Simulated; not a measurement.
# Li_Na (−1) in a 56-atom cell of Na2WO4 (Fd-3m), part 2 of 2

How does the lattice of Na2WO4 (Fd-3m) respond to Li_Na at charge −1, and which states lie at the filling edge? The model is a cell of 56 host atoms with 1 Na taken out and 1 Li put in.

Plane-wave PAW DFT, PBEsol; relaxation and single points of a defect supercell at fixed charge in a uniform background.

So far: Starting point; Geometry, PBEsol.

## (3) Single point

Level of this step: plane-wave PAW DFT, PBEsol; single point of a charged defect supercell on the structure relaxed with PBEsol.

The relaxed structure is kept and the sampling changed to a 2×2×2 shifted mesh. This run also reports how far each state near the gap is spread, and the spin density at the nuclei.

The sampling is now a 2×2×2 shifted mesh.

Contents of qm1_M1.point/input.yaml:

```yaml
crystal:
  checkpoint: "../qm1_M1.relax.run"
  host: checkpoint
total_charge: -1
basis:
  ecutwfc: 420
  xc_grid: 2
hamiltonian:
  xc: pbesol
kpoints:
  mp_grid: { grid: [2, 2, 2], shift: [0.5, 0.5, 0.5] }
magnetization:
  spin_polarized: true
  initial_magnetization: 1
  spin_locking: { lock_magnetization: hard }
scf:
  occupations: { method: fermi_dirac, width: 0.01 }
  max_iter: 100
output:
  forces: true
  eigenvalues: true
  charged_corrections:
    epsilon: 2.87
    static_epsilon: 6.09
    defect_position: [0.875, 0.375, 0.625]
  eigenstates: { localisation: true }
  populations: true
  efg: {}
  band_densities: [{ bands: [v1, v1] }, { bands: [c1, c1] }]
  write_density: true
  write_potential: true
  volumetric_format: npy
  elf: true
checkpoint:
  read: "../qm1_M1.relax.run"
  write: "../qm1_M1.point.run"
  compress: false
  write_wavefunctions: false
  write_every: 100000
```

On the command line:

```sh
$ dft run input.yaml --threads 4 --pin off --max-ram 7536MiB --backend cpu --events-out ev --progress --plain --runs-dir out
```

Numbers of over 12 decimals in the logs are rounded to 6 here.

Log:

```text
[...]
crystal.checkpoint: the structure is that of <dir>, a `relax` run, at its step 10: its result, under pbesol at a charge of -1 e; 56 atoms read, 0 with a starting moment; crystal.structure_sha256 for this input is
W: output.efg is read without spin–orbit coupling, which moves field gradients at and beside such atoms by some per cent and up to a factor of two; PAW files take it under magnetization.noncollinear and magnetization.spin_orbit
[...]
Crystal: 56 atoms, lattice volume = 755.835 Å³
Basis set: ecut = 420 eV, 14771 PW (Γ), exchange–correlation on 128×128×128 points (8 copies of the dense FFT grid, shifted against one another)
Bands: 278, of which v1, the nominal top of the filled ones, is band 222 counted from 1 (221 counted from 0)
Symmetry: 1 space group operations
[...]
k-points: 4 of 8 (time reversal used)
[...]
Starting moments: Σ|m| = 1 μB on 56 of 56 sites; this step starts from the density that it was given
[...]
SCF iter   1: F=—  HF=-122370.926274 eV  |F-HF|=—  |Δ(HF+E_count)|=         —  Δρ=1.21e-3 (↑1.21e-3 ↓3.04e-5)  dr2=1.90e-2  dr2_m=2.53e-3  M=1.000 μB ∫|m|=1.041 μB  β_m=0.30  ethr=4.95e-6  ⟨swp⟩=4.8  Hψ=13056  notcnv=0
[...]
spin=Collinear: Kerker preconditioning applied to the charge; magnetization (m = ρ↑ − ρ↓) channel mixes plain (no charge-response kernel on spin).
SCF iter   2: F=—  HF=-122370.925794 eV  |F-HF|=—  |Δ(HF+E_count)|=   4.79e-4  Δρ=5.99e-4 (↑5.99e-4 ↓7.49e-5)  dr2=3.33e-3  dr2_m=6.37e-4  M=1.000 μB ∫|m|=1.040 μB  β_m=0.34  ethr=4.30e-6  ⟨swp⟩=1.1  Hψ=2225  notcnv=0
[...]
SCF iter  16: F=-122370.927473 eV  HF=-122370.927473 eV  |F-HF|=3.61e-9  |Δ(HF+E_count)|=   2.50e-9  Δρ=3.77e-7 (↑3.77e-7 ↓2.51e-7)  dr2=7.17e-9  dr2_m=2.04e-10  M=1.000 μB ∫|m|=1.039 μB  ethr=1.02e-11  ⟨swp⟩=6.0  Hψ=9602  notcnv=0
SCF 1 converged in 16 iterations: F = -122370.927473 eV  dr2 = 7.17e-9
[...]
SCF converged after 16 iterations
Stability checked in part: among states of this total moment the steps that led to this state did not find it unstable. No probe was made; neither looks for a lower state of another moment (fixed_total_moment; see scf.lower_state_search)
Magnetization: 1.0000 μB (222.0000 up, 221.0000 down)
Absolute magnetization: 1.0434 μB (∫|ρ↑−ρ↓|, with the PAW one-centre terms)
[...]
Per-site moments (μB) at R_I (Å): [(0.000796455, 0.975489), (0.000534156, 0.970655), (0.00137402, 0.977183), [... 53 left out ...]
Free energy (F): -122370.927473 eV
[...]
Internal energy: -122370.917491 eV  (E = F + TS)
E sigma→0 (E₀):  -122370.922482 eV
Entropy (-TS):   -0.009982 eV (-0.178 meV/atom)
Fermi energy:    9.464686 (↑ 9.464709, ↓ 6.922543) eV
[...]
--- Forces (eV/Å), atoms counted from 1 ---
  atom   1  Na     0.01492601     0.01002582     0.00791990
  atom   2  Na    -0.00398324    -0.00289023     0.00560075
  [... 5 atoms left out ...]
  atom   8  Na     0.00181389    -0.00167545    -0.00009990
  [... 2 atoms left out ...]
  atom  11  Li     0.00077766     0.01041094    -0.00771270
  [... 3 atoms left out ...]
  atom  15  Na    -0.00535988    -0.00367433    -0.00145108
  [... 12 atoms left out ...]
  atom  28  O      0.02561538     0.01086757    -0.02603895
  atom  29  O     -0.00326207    -0.00146485     0.00468406
  [... 9 atoms left out ...]
  atom  39  O      0.00551479     0.00097552    -0.01611951
  [... 3 atoms left out ...]
  atom  43  O      0.01763980    -0.04461038     0.00078091
  [... 3 atoms left out ...]
  atom  47  O      0.01759781    -0.01440287     0.01816534
  [... 7 atoms left out ...]
  atom  55  O     -0.00619580    -0.03628363    -0.01586701
  [... 1 atom left out ...]
  max |Σ_I F_I| component: 1.01e-4 eV/Å
--- PAW observables at the nuclei: V_zz in 10²¹ V/m², potentials from the cell's mean, atoms counted from 1 ---
  atom   1  Na V_zz =    +0.847079   η = 0.1990   by run symmetry: allowed
            electrostatic potential = -979.621167 V   contact ρ = 5876.061372 e/Å³   contact ρ_s (e/Å³): all electrons +0.043732, valence +0.042608
  [... 12 lines on atoms farther from the defect left out ...]
  atom   8  Na V_zz =    +0.835163   η = 0.1003   by run symmetry: allowed
[...]
atom  11  Li V_zz =    +0.113266   η = 0.7933   by run symmetry: allowed
[...]
atom  15  Na V_zz =    +0.896051   η = 0.2497   by run symmetry: allowed
[...]
atom  28  O  V_zz =    +2.439641   η = 0.3205   by run symmetry: allowed
[...]
atom  29  O  V_zz =    +2.390268   η = 0.2136   by run symmetry: allowed
[...]
atom  39  O  V_zz =    +1.745413   η = 0.0839   by run symmetry: allowed
[...]
atom  43  O  V_zz =    +1.919698   η = 0.1572   by run symmetry: allowed
[...]
atom  47  O  V_zz =    +1.786915   η = 0.0307   by run symmetry: allowed
[...]
atom  55  O  V_zz =    +2.429091   η = 0.2422   by run symmetry: allowed
[...]
--- Charged-cell corrections in eV (Makov–Payne, q = -1.000 e, ε = 2.870 of the electrons, 6.090 with the ions) ---
[...]
E_corr1          = +0.781392  (monopole, q²α_M/2εL)
  F Makov-Payne    = n/a  (the rows are of the electrons' constant alone; dft place-levels tells what screens the charge)
[...]
--- Band table (eV; the first three rows and the last of 8) ---
[...]
[... further k-points left out ...]
--- Löwdin populations: 56 sites ---
  site symbol       q [e]    m [muB]
     0     Na      8.2714     0.0041
     1     Na      8.2708     0.0017
  [... 5 atoms left out ...]
     7     Na      8.2699     0.0016
  [... 2 atoms left out ...]
    10     Li      2.2721     0.0034
  [... 3 atoms left out ...]
    14     Na      8.2735     0.0076
  [... 12 atoms left out ...]
    27      O      6.7937     0.0125
    28      O      6.7845     0.0090
  [... 9 atoms left out ...]
    38      O      6.7155     0.0019
  [... 3 atoms left out ...]
    42      O      6.7313     0.0044
  [... 3 atoms left out ...]
    46      O      6.7213     0.0019
  [... 7 atoms left out ...]
    54      O      6.7884     0.0088
  [... 1 atom left out ...]
  spilling = 0.004818 (of n_electrons = 443.000000)
--- Band densities, each state counted as filled ---
  window                                       electrons  max residual (eV)  cut levels
  bands: [v1, v1]                    1.000000 + 1.000000             9.4e-6           0
  bands: [c1, c1]                    1.000000 + 1.000000             1.0e-5           0
```

It took 3.4 min on 4 threads of Arm Neoverse V1, shared host; peak memory 4.3 GiB; 13 min of CPU time.

Under PBEsol at a 2×2×2 shifted mesh the largest force component on this structure is 0.14 eV/Å, so it isn't at rest in these settings.

From eigenstates.tsv, first k-point; energies on the run's zero. The participation number counts the atoms that a state is spread over, of 56; bands count from 0.

| spin | band | energy (eV) | occupation | participation | largest share on | share |
| --- | --- | --- | --- | --- | --- | --- |
| down | 215 | 4.209 | 1.00 | 21.9 | O40 | 0.12 |
| down | 216 | 4.216 | 1.00 | 20.8 | O50 | 0.10 |
| down | 217 | 4.233 | 1.00 | 18.9 | O28 | 0.13 |
| down | 218 | 4.278 | 1.00 | 18.3 | O40 | 0.13 |
| down | 219 | 4.294 | 1.00 | 16.0 | O40 | 0.17 |
| down | 220 | 4.303 | 1.00 | 13.6 | O32 | 0.17 |
| down | 221 | 9.536 | 0.00 | 14.5 | W18 | 0.15 |
| down | 222 | 9.555 | 0.00 | 14.4 | W18 | 0.16 |
| down | 223 | 9.565 | 0.00 | 16.4 | W21 | 0.14 |
| down | 224 | 9.587 | 0.00 | 17.5 | W19 | 0.15 |
| down | 225 | 9.611 | 0.00 | 17.7 | W23 | 0.14 |
| up | 216 | 4.200 | 1.00 | 20.3 | O50 | 0.10 |
| up | 217 | 4.218 | 1.00 | 22.4 | O28 | 0.10 |
| up | 218 | 4.264 | 1.00 | 21.1 | O40 | 0.11 |
| up | 219 | 4.274 | 1.00 | 18.4 | O40 | 0.15 |
| up | 220 | 4.287 | 1.00 | 14.9 | O32 | 0.15 |
| up | 221 | 9.435 | 0.95 | 16.6 | W20 | 0.14 |
| up | 222 | 9.485 | 0.12 | 18.9 | W18 | 0.12 |
| up | 223 | 9.510 | 0.01 | 17.5 | W18 | 0.13 |
| up | 224 | 9.515 | 0.01 | 17.3 | W24 | 0.14 |
| up | 225 | 9.536 | 0.00 | 16.3 | W21 | 0.17 |
| up | 226 | 9.561 | 0.00 | 19.1 | W17 | 0.12 |

Valence electrons by atom (Löwdin), nearest atoms first, with the excess over far atoms of the same element, which can also hold differences between inequivalent host sites (the log counts sites from 0):

| atom | distance from the centre (Å) | electrons | excess |
| --- | --- | --- | --- |
| Li11 | 0.41 | 2.272 | - |
| O28 | 2.24 | 6.794 | 0.042 |
| O29 | 2.27 | 6.785 | 0.033 |
| O55 | 2.31 | 6.788 | 0.037 |
| O43 | 2.32 | 6.731 | -0.020 |
| O47 | 2.36 | 6.721 | -0.030 |
| O39 | 2.39 | 6.715 | -0.036 |
| Na8 | 3.16 | 8.270 | -0.001 |

The largest moments in the atoms' spheres: W20 0.09, W22 0.07, W17 0.06, W23 0.03, W21 0.02, W18 0.02 μB.

Contact couplings A = (2/3) μ0 ge μB gN μN ρs / (2S h), for each element's most abundant magnetic isotope:

| atom | isotope | distance from the centre (Å) | contact spin density (e/Å³) | A (MHz) |
| --- | --- | --- | --- | --- |
| Na10 | 23Na | 6.41 | 0.0851 | 14.9 |
| Na6 | 23Na | 5.56 | 0.0846 | 14.8 |
| Na14 | 23Na | 3.24 | 0.0789 | 13.8 |
| Na15 | 23Na | 3.17 | 0.0779 | 13.7 |
| Na12 | 23Na | 6.41 | 0.0752 | 13.2 |
| Na3 | 23Na | 3.19 | 0.0729 | 12.8 |
| W22 | 183W | 3.76 | -0.304 | -8.5 |
| Na1 | 23Na | 3.17 | 0.0437 | 7.7 |
| Na13 | 23Na | 5.57 | 0.0394 | 6.9 |
| O42 | 17O | 4.94 | 0.0731 | -6.6 |

Spin density in the ac plane at fractional y = 0.375, through the centre, with atoms of Na and Li and O within 0.45 Å of it.

Ten even steps from '0' (-0.18 × 1e-2 e/Å³) to '9' (3.92 × 1e-2 e/Å³), each cell a mean:
```
74100000000000000000000015
21000000121000000000000101
00000000251000000000001420
00000000022000000000000000
00000010011100000000000000
00000122000000000000000000
00100121000000000000000000
01220000000000000000000000
00121000000000000000000000
00132000000000000000000000
00010000000000000000000000
00000000000001000000000000
00000000000001000000000000
00000000000000000000000000
00000000000000000000000000
00000000000000000000001100
00000000000000000000000000
00000000000000000001100000
00000000000000000001100000
00000000000000000000000000
00120000000000000000000000
00340000000000000000000011
41010000000000000000000124
94100000000000000000000138
```
Columns run along a (9.1 Å), rows up along c (9.1 Å). Atoms in or near the plane, at fractional coordinates: Na at (0.12, 0.38), Na at (0.63, 0.87), Na at (0.37, 0.12), Li at (0.90, 0.66), O at (0.12, 0.64), O at (0.64, 0.13), O at (0.36, 0.86), O at (0.86, 0.36), O at (0.11, 0.11), O at (0.62, 0.61), O at (0.39, 0.39), O at (0.89, 0.88).

Electrostatic potential energy in the ac plane at fractional y = 0.375, through the centre, with atoms of Na and Li and O within 0.45 Å of it. With pseudopotentials it is smooth inside the atoms' cores, unlike the true potential.

Values in eV, 13 rows by 16 columns, each cell a mean:
```
  2   6   9  11  10   4   4   9   7  -3  -7   5  10   3  -9   0
  8   8   8   8   3 -32 -30   6   4 -33 -42  -5   8 -17 -38  -8
 11  10   7   3   1 -13  -9   9   8  -5 -10   4   9   5  -4   7
  9   1  -5   1   1   6  10  11  10   8   7   9   9   3  -6   2
  6 -28 -37  -1   7   8   9   9   7 -24 -25   6   8  -4 -22  -6
  9  -1  -4   9  10  10   8   5   3 -19 -19   8  10   7   2   6
  8   6   5   9  10   9   4   1   0   5   9  11  11  10  10  10
  4 -27 -32   0   9 -14 -35  -7   5   7   9  10   7 -17 -15   8
  5 -23 -27   1   9  -5 -20   2  10   9   8   6   1 -29 -25   7
 10   7   6   8   9   8   8  10  11  10   7   2   1   4   8  11
 10  -6  -6   8   6 -13 -19   3   9  -7 -24  -3   4   7   9  10
  3 -32 -31   5   4 -31 -40  -3   9 -13 -32  -3   9   9   8   7
  1  -1   2  10   9   3   0   6   9   8   7  10  11  10   7   2
```
Columns run along a (9.1 Å; values clipped at the 3rd and 97th percentile), rows up along c (9.1 Å). Atoms in or near the plane, at fractional coordinates: Na at (0.12, 0.38), Na at (0.63, 0.87), Na at (0.37, 0.12), Li at (0.90, 0.66), O at (0.12, 0.64), O at (0.64, 0.13), O at (0.36, 0.86), O at (0.86, 0.36), O at (0.11, 0.11), O at (0.62, 0.61), O at (0.39, 0.39), O at (0.89, 0.88).

ELF in the ac plane at fractional y = 0.375, through the centre, with atoms of Na and Li and O within 0.45 Å of it. It is the smooth field of the valence electrons, not physical close to the nuclei.

Values in units of 1e-1, 13 rows by 16 columns, each cell a mean:
```
1.7 1.2 1.3 0.7 3.6 6.5 6.5 3.7 0.3 2.8 3.3 0.9 2.5 7.0 7.2 4.9
3.2 0.5 0.4 1.8 6.7 6.6 7.2 6.5 1.3 5.2 4.3 3.2 3.9 8.0 6.0 7.7
1.2 1.4 1.6 1.3 4.1 7.1 7.6 5.0 0.4 3.1 3.7 1.2 2.4 7.0 7.4 5.5
3.1 6.9 6.8 3.5 1.4 2.4 2.9 0.9 2.0 4.5 4.6 2.7 0.5 1.2 3.4 0.9
6.1 7.4 6.2 6.9 2.1 0.4 0.3 1.3 6.3 7.4 7.6 7.3 1.8 3.2 9.4 2.7
4.6 7.5 7.6 5.4 1.2 0.6 0.9 1.2 4.8 7.2 7.6 6.4 1.4 0.3 1.2 0.3
0.4 1.5 1.7 0.6 1.4 5.1 5.8 3.0 1.6 3.4 4.2 1.5 1.3 4.2 4.5 1.6
1.3 5.1 5.0 2.2 4.0 7.9 6.3 7.2 2.7 0.6 0.5 1.3 6.0 7.7 8.0 5.6
1.1 5.0 5.0 2.0 3.5 8.0 7.7 7.3 2.5 0.4 0.5 1.6 6.0 6.9 7.4 6.1
0.6 1.7 1.8 0.7 0.7 2.4 3.0 1.8 0.8 3.4 4.0 2.0 2.1 4.8 5.5 2.2
5.1 7.7 7.9 5.2 0.9 4.2 4.5 1.5 3.5 7.8 7.1 6.3 2.1 0.8 0.7 0.8
6.4 6.7 7.1 6.5 1.5 5.1 4.5 2.9 3.9 8.1 6.8 7.5 3.1 0.4 0.4 1.6
2.8 6.0 6.9 3.6 0.4 1.7 2.2 0.5 1.4 4.5 5.1 3.5 0.8 1.5 2.0 1.5
```
Columns run along a (9.1 Å), rows up along c (9.1 Å). Atoms in or near the plane, at fractional coordinates: Na at (0.12, 0.38), Na at (0.63, 0.87), Na at (0.37, 0.12), Li at (0.90, 0.66), O at (0.12, 0.64), O at (0.64, 0.13), O at (0.36, 0.86), O at (0.86, 0.36), O at (0.11, 0.11), O at (0.62, 0.61), O at (0.39, 0.39), O at (0.89, 0.88).

From the caveats of place-levels on the PBEsol run of this state at a 2×2×2 shifted mesh, each cut to its opening words:

- charge −1 (1 μB): it parts from the run at its places by a charge that spreads by about 3 Å along one vector (1.6 Å or more is wide), by its potential at epsilon 2.87, taken for [...]
- charge −1 (1 μB): a band-filling correction moves a carrier to the host's band edge, which changes its energy by -0.421 eV
- charge −1 (1 μB): its displacements don't fall off away from the defect: farther atoms stand 0.027 Å off the host's places

## (4) Summary of results

- charge: −1
- total moment: 1.00 μB, locked in the input
- energy gained in the first finished relaxation of this state as set up: 1.23 eV, from the randomly displaced start
- largest displacement from the ideal sites: 0.41 Å
- neighbours of Li11: O 2.00, O 2.07, O 2.07, O 2.54, O 2.60, O 2.72 Å
- move of Li11 off its site: 0.41 Å
- states at the filling edge: filled in part

At charge −1 the cell relaxes by 1.23 eV from its start (a figure that depends in part on that start) in its first finished relaxation; after the last one (PBEsol) atoms stand up to 0.41 Å from the ideal sites. place-levels (PBEsol) holds charge −1 at 1 μB, and puts (0/−1) at 5.02 eV (with band filling) above the valence top, with a gap of 4.98 eV. The energy fell by 1.235 eV from the randomly displaced start; against the sites as typed, Li11 ends farthest off, by 0.41 Å, once the mean shift is taken out. Against a neutral run at the same places, place-levels reads the difference in charge as wide (2.98 Å where it is widest against the cell, wide from 1.58 Å); the carrier so read can be that of either run. Under PBEsol at a 2×2×2 shifted mesh, some levels at the filling edge are filled in part, under a smearing of 0.01 eV. Under PBEsol at a 2×2×2 shifted mesh, the place-levels run that reads this state adds a band-filling term of -0.42 eV, which it does where it finds carriers beyond a band edge of the host. Under PBEsol the spin or a carrier reads as spread out; as far as it is, those hyperfine couplings shrink as the cell grows and aren't those of a centre alone. Limits: PBEsol makes the gap too small and tends to spread out bound carriers; spin–orbit coupling, which can matter with heavy atoms, is left out; force components of up to 0.14 eV/Å remain in a run at the final settings.

[Logs are printed without paths, hosts, clocks, repeated set-up lines and the standing remarks that a program may print on its own settings, such as how far it seeks lower states.]

[Hosts, paths, dates, database ids (printed as entryN), source tags and the programs' standing remarks are cut or masked in the printed files.]

[A defect's name tells the site on which it was built; relaxed atoms can leave that site.]

[For some hosts the program warned that the k-mesh of the response run may be too coarse for force constants and the static dielectric constant; such warnings are not shown here.]
